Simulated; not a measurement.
# Tc of NbAs (I4_1md) from its phonons

Aim: the phonon-mediated transition temperature of NbAs (I4_1md) at ambient pressure, over a range of μ*. The cell shown first is a relaxed one, from steps not shown here.

Main program and level: unnamed code; DFT LDA, scalar-relativistic, plane waves, PAW; PAW set soft_1, in the first sound run; inputs show where later runs differ.

## (1) The cell after earlier relaxation steps

The structure is tetragonal, space group I4_1md (No. 109). The conventional cell has a = 3.417 Å, b = 3.417 Å, c = 11.530 Å, α = 90.00°, β = 90.00°, γ = 90.00°. Nearest to Nb lie 6 As at 2.59 Å. Nearest to As lie 6 Nb at 2.59 Å. Farther neighbours are not listed.

## (2) Resistivity: LDA at its own relaxed cell

The run that gives the couplings also evaluates McMillan's and Allen and Dynes's formulas and, where asked, the Eliashberg equations, over a range of μ*.

input.yaml reads:

```yaml
crystal:
  lattice:
    - [-1.708652995, 1.708652995, 5.7649019809]
    - [1.708652995, -1.708652995, 5.7649019809]
    - [1.708652995, 1.708652995, -5.7649019809]
  atoms:
    - { symbol: Nb, position: [-0.0012459904, -0.0012459904, 0.0] }
    - { symbol: Nb, position: [0.7487540096, 0.2487540096, 0.5] }
    - { symbol: As, position: [0.4172459904, 0.4172459904, 0.0] }
    - { symbol: As, position: [0.1672459904, 0.6672459904, 0.5] }
kpoints:
  mp_grid: { grid: [12, 12, 12] }
hamiltonian:
  xc: lda
  pseudopotentials: { kind: paw, paw: { folder: soft_1 }, xc_functional: pbe }
scf:
  occupations: { method: methfessel_paxton, width: 0.2 }
output:
  eigenvalues: true
phonons:
  method: dfpt
  qmesh: [4, 4, 4]
  temperatures: { t_max: 1000, t_step: 50 }
  qpath:
    path:
      - [0.0, 0.0, 0.0]
      - [0.0, 0.0, 0.5]
      - [0.25, 0.25, 0.25]
      - [0.0, 0.5, 0.0]
      - [0.0, 0.0, 0.0]
      - [0.5, 0.5, -0.5]
    npoints: 6
  electrical_resistivity:
    mesh: [16, 16, 16]
    temperatures: [20.0, 50.0, 80.0, 100.0, 150.0, 200.0, 273.0, 300.0, 400.0, 500.0, 600.0, 800.0]
  superconductivity: { mesh: [16, 16, 16], eliashberg_equations: false }
```

Launch:

```console
dft run input.yaml --threads 16 --pin off --max-ram 92160MiB --backend cuda --events-out ev --progress --plain --runs-dir out --max-vram 78GiB
```

Numbers of over 12 decimals in the logs are rounded to 6 here.

The program printed:

```text
Warning: phonons: the dynamical matrix that this run interpolates holds no multipole term above the dipole-dipole one, and a site of this crystal is no centre of inversion, so its interpolated transverse optical and acoustic branches and sound speeds can stay off near Gamma, and the density of states and the thermodynamics with them. What a run solves at a wave vector of phonons.qpoints, Gamma apart, where the deck admits one, is free of this, and under fd what a larger phonons.supercell samples
Engine: dft, aarch64-unknown-linux-gnu
Pseudopotentials: kind: paw
Pseudopotential: Nb, paw, valence charge 13, recommended cutoff 420 eV (normal), soft_1/Nb.paw
Pseudopotential: As, paw, valence charge 15, recommended cutoff 420 eV (normal), soft_1/As.paw
Functional definition: SPW92
  exchange = slater_x
  correlation = pw_c
[...]
Crystal: 4 atoms, lattice volume = 67.322 Å³
Basis set: ecut = 420 eV, 1323 PW (Γ), exchange–correlation on 96×96×96 points (8 copies of the dense FFT grid, shifted against one another)
Bands: 34, of which v1, the nominal top of the filled ones, is band 28 counted from 1 (27 counted from 0)
Symmetry: 8 space group operations
k-points: 163 of 1728 (time reversal used)
Non-local potential: Nb, projectors of the file, l = 0: 3, l = 1: 2, l = 2: 2, l = 3: 1
Non-local potential: As, projectors of the file, l = 0: 2, l = 1: 2, l = 2: 3, l = 3: 1
PAW form: soft (Blöchl's): semilocal exchange-correlation on the pseudo side does not see the compensation charge
PAW frozen core: Nb, regenerated for the run's functional, and the local potential with it (the file was generated under x = pbe(κ = 0.804, μ = 0.219515), c = pbe(β = 0.066725))
PAW frozen core: As, regenerated for the run's functional, and the local potential with it (the file was generated under x = pbe(κ = 0.804, μ = 0.219515), c = pbe(β = 0.066725))
PAW one-centre angular grid: Nb, 590 points (default); XC on 64 Gauss nodes
PAW one-centre angular grid: As, 590 points (default); XC on 64 Gauss nodes
Initial density: superposition of atomic densities (chi_scale 0.1, normalization cell, long waves kept (reshape's long-wave potential 0.00 eV rms))
Initial wavefunctions: pseudopotential atomic-orbital guess
[...]
Functional: x = slater, c = lda
SCF iter   1: F=—  HF=-18436.380984 eV  |F-HF|=—  |Δ(HF+E_count)|=         —  Δρ=5.47e-2  dr2=1.97e0  ethr=3.10e-3  ⟨swp⟩=5.1  Hψ=20227  notcnv=0
preconditioner: auto → Kerker (q_TF=auto, 2.646 Å⁻¹)  [metal: Δε(μ)=0.026 eV  Ē_g=7.478 eV  σ=0.200 eV  W_gap=0.11  n_scr=24 (ndim 8)  ℏωp=20.2 eV  f_vac=0.000  D(μ)=0.51/eV (n_scr^D=2)]
SCF iter   2: F=—  HF=-18435.916754 eV  |F-HF|=—  |Δ(HF+E_count)|=   4.64e-1  S|Δr|=    0.00e0  Δρ=3.31e-2  dr2=6.85e-1  ethr=3.10e-3  ⟨swp⟩=2.0  Hψ=7703  notcnv=0  defer=51
[...]
SCF iter  11: F=-18435.684501 eV  HF=-18435.684501 eV  |F-HF|=0.00e0  |Δ(HF+E_count)|=    0.00e0  S|Δr|=    0.00e0  Δρ=3.21e-8  dr2=8.25e-13  ethr=1.00e-12  ⟨swp⟩=5.0  Hψ=22106  notcnv=0
SCF 1 converged in 11 iterations: F = -18435.684501 eV  dr2 = 8.25e-13
  greatest PAW one-centre occupation: 0.999 electrons in one spin orbital (limit 2), on the As atom at site 3 (counted from 0), in its partial waves of l = 2
[...]
iter 1 solved again at ethr=2.96e-8 eV; its pass at ethr=3.10e-3 eV (dr2=1.66e-5 eV) is discarded
SCF iter   1: F=—  HF=-18435.684388 eV  |F-HF|=—  |Δ(HF+E_count)|=         —  Δρ=3.10e-7  dr2=4.27e-11  ethr=2.96e-8  ⟨swp⟩=3.4  Hψ=37158  notcnv=0
eigensolver tolerance schedule: the retry pair's looser diagonalisation over-reported the residual by 387792.81 of it (diagonalisation noise at an unbounded share of the residual, at the tolerance the schedule requests for it); recorded, not acted on — ethr = c·dr2/N_el stays at c = 1.0e-1
preconditioner: auto → Kerker (q_TF=auto, 2.646 Å⁻¹)  [metal: Δε(μ)=0.025 eV  Ē_g=7.105 eV  σ=0.200 eV  W_gap=0.11  n_scr=24 (ndim 8)  ℏωp=20.2 eV  f_vac=0.000  D(μ)=0.66/eV (n_scr^D=2)]
SCF iter   2: F=—  HF=-18435.684501 eV  |F-HF|=—  |Δ(HF+E_count)|=   1.13e-4  S|Δr|=    0.00e0  Δρ=1.25e-7  dr2=6.30e-12  ethr=1.00e-12  ⟨swp⟩=3.6  Hψ=25840  notcnv=0
[...]
SCF 2 converged in 3 iterations: F = -18435.684501 eV  dr2 = 3.69e-12
[...]
SCF 3 converged in 6 iterations: F = -18435.684391 eV  dr2 = 9.71e-12
[...]
SCF 4 converged in 11 iterations: F = -18435.684501 eV  dr2 = 8.09e-13
[...]
SCF converged after 11 iterations
[...]
Hall coefficient in a weak field at 50 K (a third of the trace): -5.941e-8 m³/C (as a tensor it moves by 45.6 % between the two finest meshes); by each state's relaxation time: -5.902e-8 m³/C; by a constant relaxation time: -1.085e-7 m³/C
  mean free path at 80 K (of a tensor a third of its trace): 482 nm by what each carries, 356 by the Fermi surface alone
  Hall coefficient in a weak field at 80 K (a third of the trace): -6.680e-8 m³/C (as a tensor it moves by 35.6 % between the two finest meshes); by each state's relaxation time: -6.619e-8 m³/C; by a constant relaxation time: -6.764e-8 m³/C
  mean free path at 100 K (of a tensor a third of its trace): 255 nm by what each carries, 196 by the Fermi surface alone
  Hall coefficient in a weak field at 100 K (a third of the trace): -5.087e-8 m³/C (as a tensor it moves by 31.9 % between the two finest meshes); by each state's relaxation time: -5.065e-8 m³/C; by a constant relaxation time: -4.437e-8 m³/C
  mean free path at 150 K (of a tensor a third of its trace): 99.6 nm by what each carries, 81.9 by the Fermi surface alone
  Hall coefficient in a weak field at 150 K (a third of the trace): -7.444e-9 m³/C (as a tensor it moves by 13.1 % between the two finest meshes); by each state's relaxation time: -7.389e-9 m³/C; by a constant relaxation time: -8.679e-9 m³/C
  mean free path at 200 K (of a tensor a third of its trace): 59.2 nm by what each carries, 50.7 by the Fermi surface alone
  Hall coefficient in a weak field at 200 K (a third of the trace): 1.208e-8 m³/C (as a tensor it moves by 11.1 % between the two finest meshes); by each state's relaxation time: 1.216e-8 m³/C; by a constant relaxation time: 4.602e-9 m³/C
  mean free path at 273 K (of a tensor a third of its trace): 37.1 nm by what each carries, 33.0 by the Fermi surface alone
  Hall coefficient in a weak field at 273 K (a third of the trace): 1.778e-8 m³/C (as a tensor it moves by 26.0 % between the two finest meshes); by each state's relaxation time: 1.785e-8 m³/C; by a constant relaxation time: 8.747e-9 m³/C
  mean free path at 300 K (of a tensor a third of its trace): 32.6 nm by what each carries, 29.4 by the Fermi surface alone
  Hall coefficient in a weak field at 300 K (a third of the trace): 1.760e-8 m³/C (as a tensor it moves by 27.0 % between the two finest meshes); by each state's relaxation time: 1.767e-8 m³/C; by a constant relaxation time: 8.721e-9 m³/C
  mean free path at 400 K (of a tensor a third of its trace): 22.4 nm by what each carries, 21.4 by the Fermi surface alone
  Hall coefficient in a weak field at 400 K (a third of the trace): 1.486e-8 m³/C (as a tensor it moves by 28.9 % between the two finest meshes); by each state's relaxation time: 1.491e-8 m³/C; by a constant relaxation time: 7.090e-9 m³/C
  mean free path at 500 K (of a tensor a third of its trace): 16.9 nm by what each carries, 17.1 by the Fermi surface alone
  Hall coefficient in a weak field at 500 K (a third of the trace): 1.215e-8 m³/C (as a tensor it moves by 29.2 % between the two finest meshes); by each state's relaxation time: 1.218e-8 m³/C; by a constant relaxation time: 5.367e-9 m³/C
  mean free path at 600 K (of a tensor a third of its trace): 13.4 nm by what each carries, 14.6 by the Fermi surface alone
  Hall coefficient in a weak field at 600 K (a third of the trace): 1.018e-8 m³/C (as a tensor it moves by 30.2 % between the two finest meshes); by each state's relaxation time: 1.019e-8 m³/C; by a constant relaxation time: 4.083e-9 m³/C
  mean free path at 800 K (of a tensor a third of its trace): 9.23 nm by what each carries, 11.6 by the Fermi surface alone
  Hall coefficient in a weak field at 800 K (a third of the trace): 7.609e-9 m³/C (as a tensor it moves by 32.4 % between the two finest meshes); by each state's relaxation time: 7.595e-9 m³/C; by a constant relaxation time: 2.464e-9 m³/C
  the resistivity times a path that all electrons share, by the Fermi surface of the deck's mesh alone (a third of the trace): 1.570e-14 Ω·m²
  not converged in the mesh (λ; λ_tr; the resistivity at 20 K by 32.97 %; the resistivity at 50 K by 25.11 %; the resistivity at 80 K by 25.33 %; the resistivity at 100 K by 25.25 %; the resistivity at 150 K by 23.91 %; the resistivity at 200 K by 22.18 %; the resistivity at 273 K by 19.26 %; the resistivity at 300 K by 18.29 %; the resistivity at 400 K by 13.94 %; the resistivity at 500 K by 9.58 %; the resistivity  [...]
  vibrations of 64 cells: unjudged by the run; compare a larger repeat
  the changes of the potential over all sites missed a rigid shift's by 0.00 % (the site terms' by 0.01 %)
  at the force constants' own smearing the fine mesh and the k-points of their solves give squared frequencies that differ by 3.1 % of the larger at the most, at (0.25, 0.25, -0.25)
--- Superconductivity: potentials and phonons of a 4×4×4 supercell ---
  pairing by harmonic phonons, in the closed forms alone; spin fluctuations are left out, and so is spin–orbit coupling
           mesh         λ    ħω_log (meV)  μ* declared at (meV)
       16×16×16    0.0461          23.453               27.751
          8×8×8    0.0761          23.720               27.463
          4×4×4    0.1068          24.750               27.369
  λ by the species' shares of the modes' patterns: Nb 0.0230, As 0.0231
  transition temperature on the deck's mesh (K), isotropic and anisotropic, restricted to the Fermi surface (FSR) and over the full bandwidth (FBW), and the last with the density of states resolved in a narrower window:
        μ*   McMillan   Allen–Dynes      iso. FSR      iso. FBW    aniso. FSR    aniso. FBW  narrow window
      0.08          -             -             -             -             -             -              -
      0.10          -             -             -             -             -             -              -
      0.12          -             -             -             -             -             -              -
      0.13          -             -             -             -             -             -              -
      0.14          -             -             -             -             -             -              -
      0.16          -             -             -             -             -             -              -
      0.20          -             -             -             -             -             -              -
  not judged without the Eliashberg equations: between neighbouring meshes, the two finest first, λ moves by 65.10 % and 40.22 %
  vibrations of 64 cells: unjudged by the run; compare a larger repeat
  the changes of the potential over all sites missed a rigid shift's by 0.00 % (the site terms' by 0.01 %)
  at the force constants' own smearing the fine mesh and the k-points of their solves give squared frequencies that differ by 3.1 % of the larger at the most, at (0.25, 0.25, -0.25)
```

The job ended after 3.9 min (1 × NVIDIA GB200 with 16 threads of Arm Neoverse V2, shared host; peak memory 10 GiB).

This step gave:

```yaml
gap_by_band_count: 0.005252 eV
volume_per_atom: 16.83 Å³/atom
metallic_on_mesh: yes
gap_on_the_k_mesh: 0 eV
zero_point_energy: 0.1582 eV/cell
share_of_imaginary_modes_in_the_plain_interpolation_between_solved_wavevectors: 0
highest_frequency_solved_or_plainly_interpolated: 308.6 cm⁻¹
debye_temperature_second_moment: 412 K
resistivity_at_300_k: 52.97 μΩ cm, mean of the axes
coupling_constant_lambda: 0.04612
density_of_states_at_the_fermi_level: 0.1654 states/eV a spin and cell
log_mean_phonon_energy_omega_log: 23.45 meV
transport_coupling_constant_lambda_tr: 0.05268, 0.05268, 0.05233 (xx, yy, zz)
drude_plasma_energy: 0.9094, 0.9094, 1.278 eV (xx, yy, zz)
resistivity_times_mean_free_path: 187.3, 187.3, 96.28 × 10⁻¹⁶ Ω m² (xx, yy, zz)
second_moment_phonon_energy_omega: 27.75 meV
```

Transition temperatures:

```tsv
μ*
0.08
0.1
0.12
0.13
0.14
0.16
0.2
```

[end of part 1 of 2]

[Logs are printed without paths, hosts, clocks, repeated set-up lines and the standing remarks that a program may print on its own settings, such as how far it seeks lower states.]

[Hosts, paths, dates, database ids (printed as entryN), source tags and the programs' standing remarks are cut or masked in the printed files.]
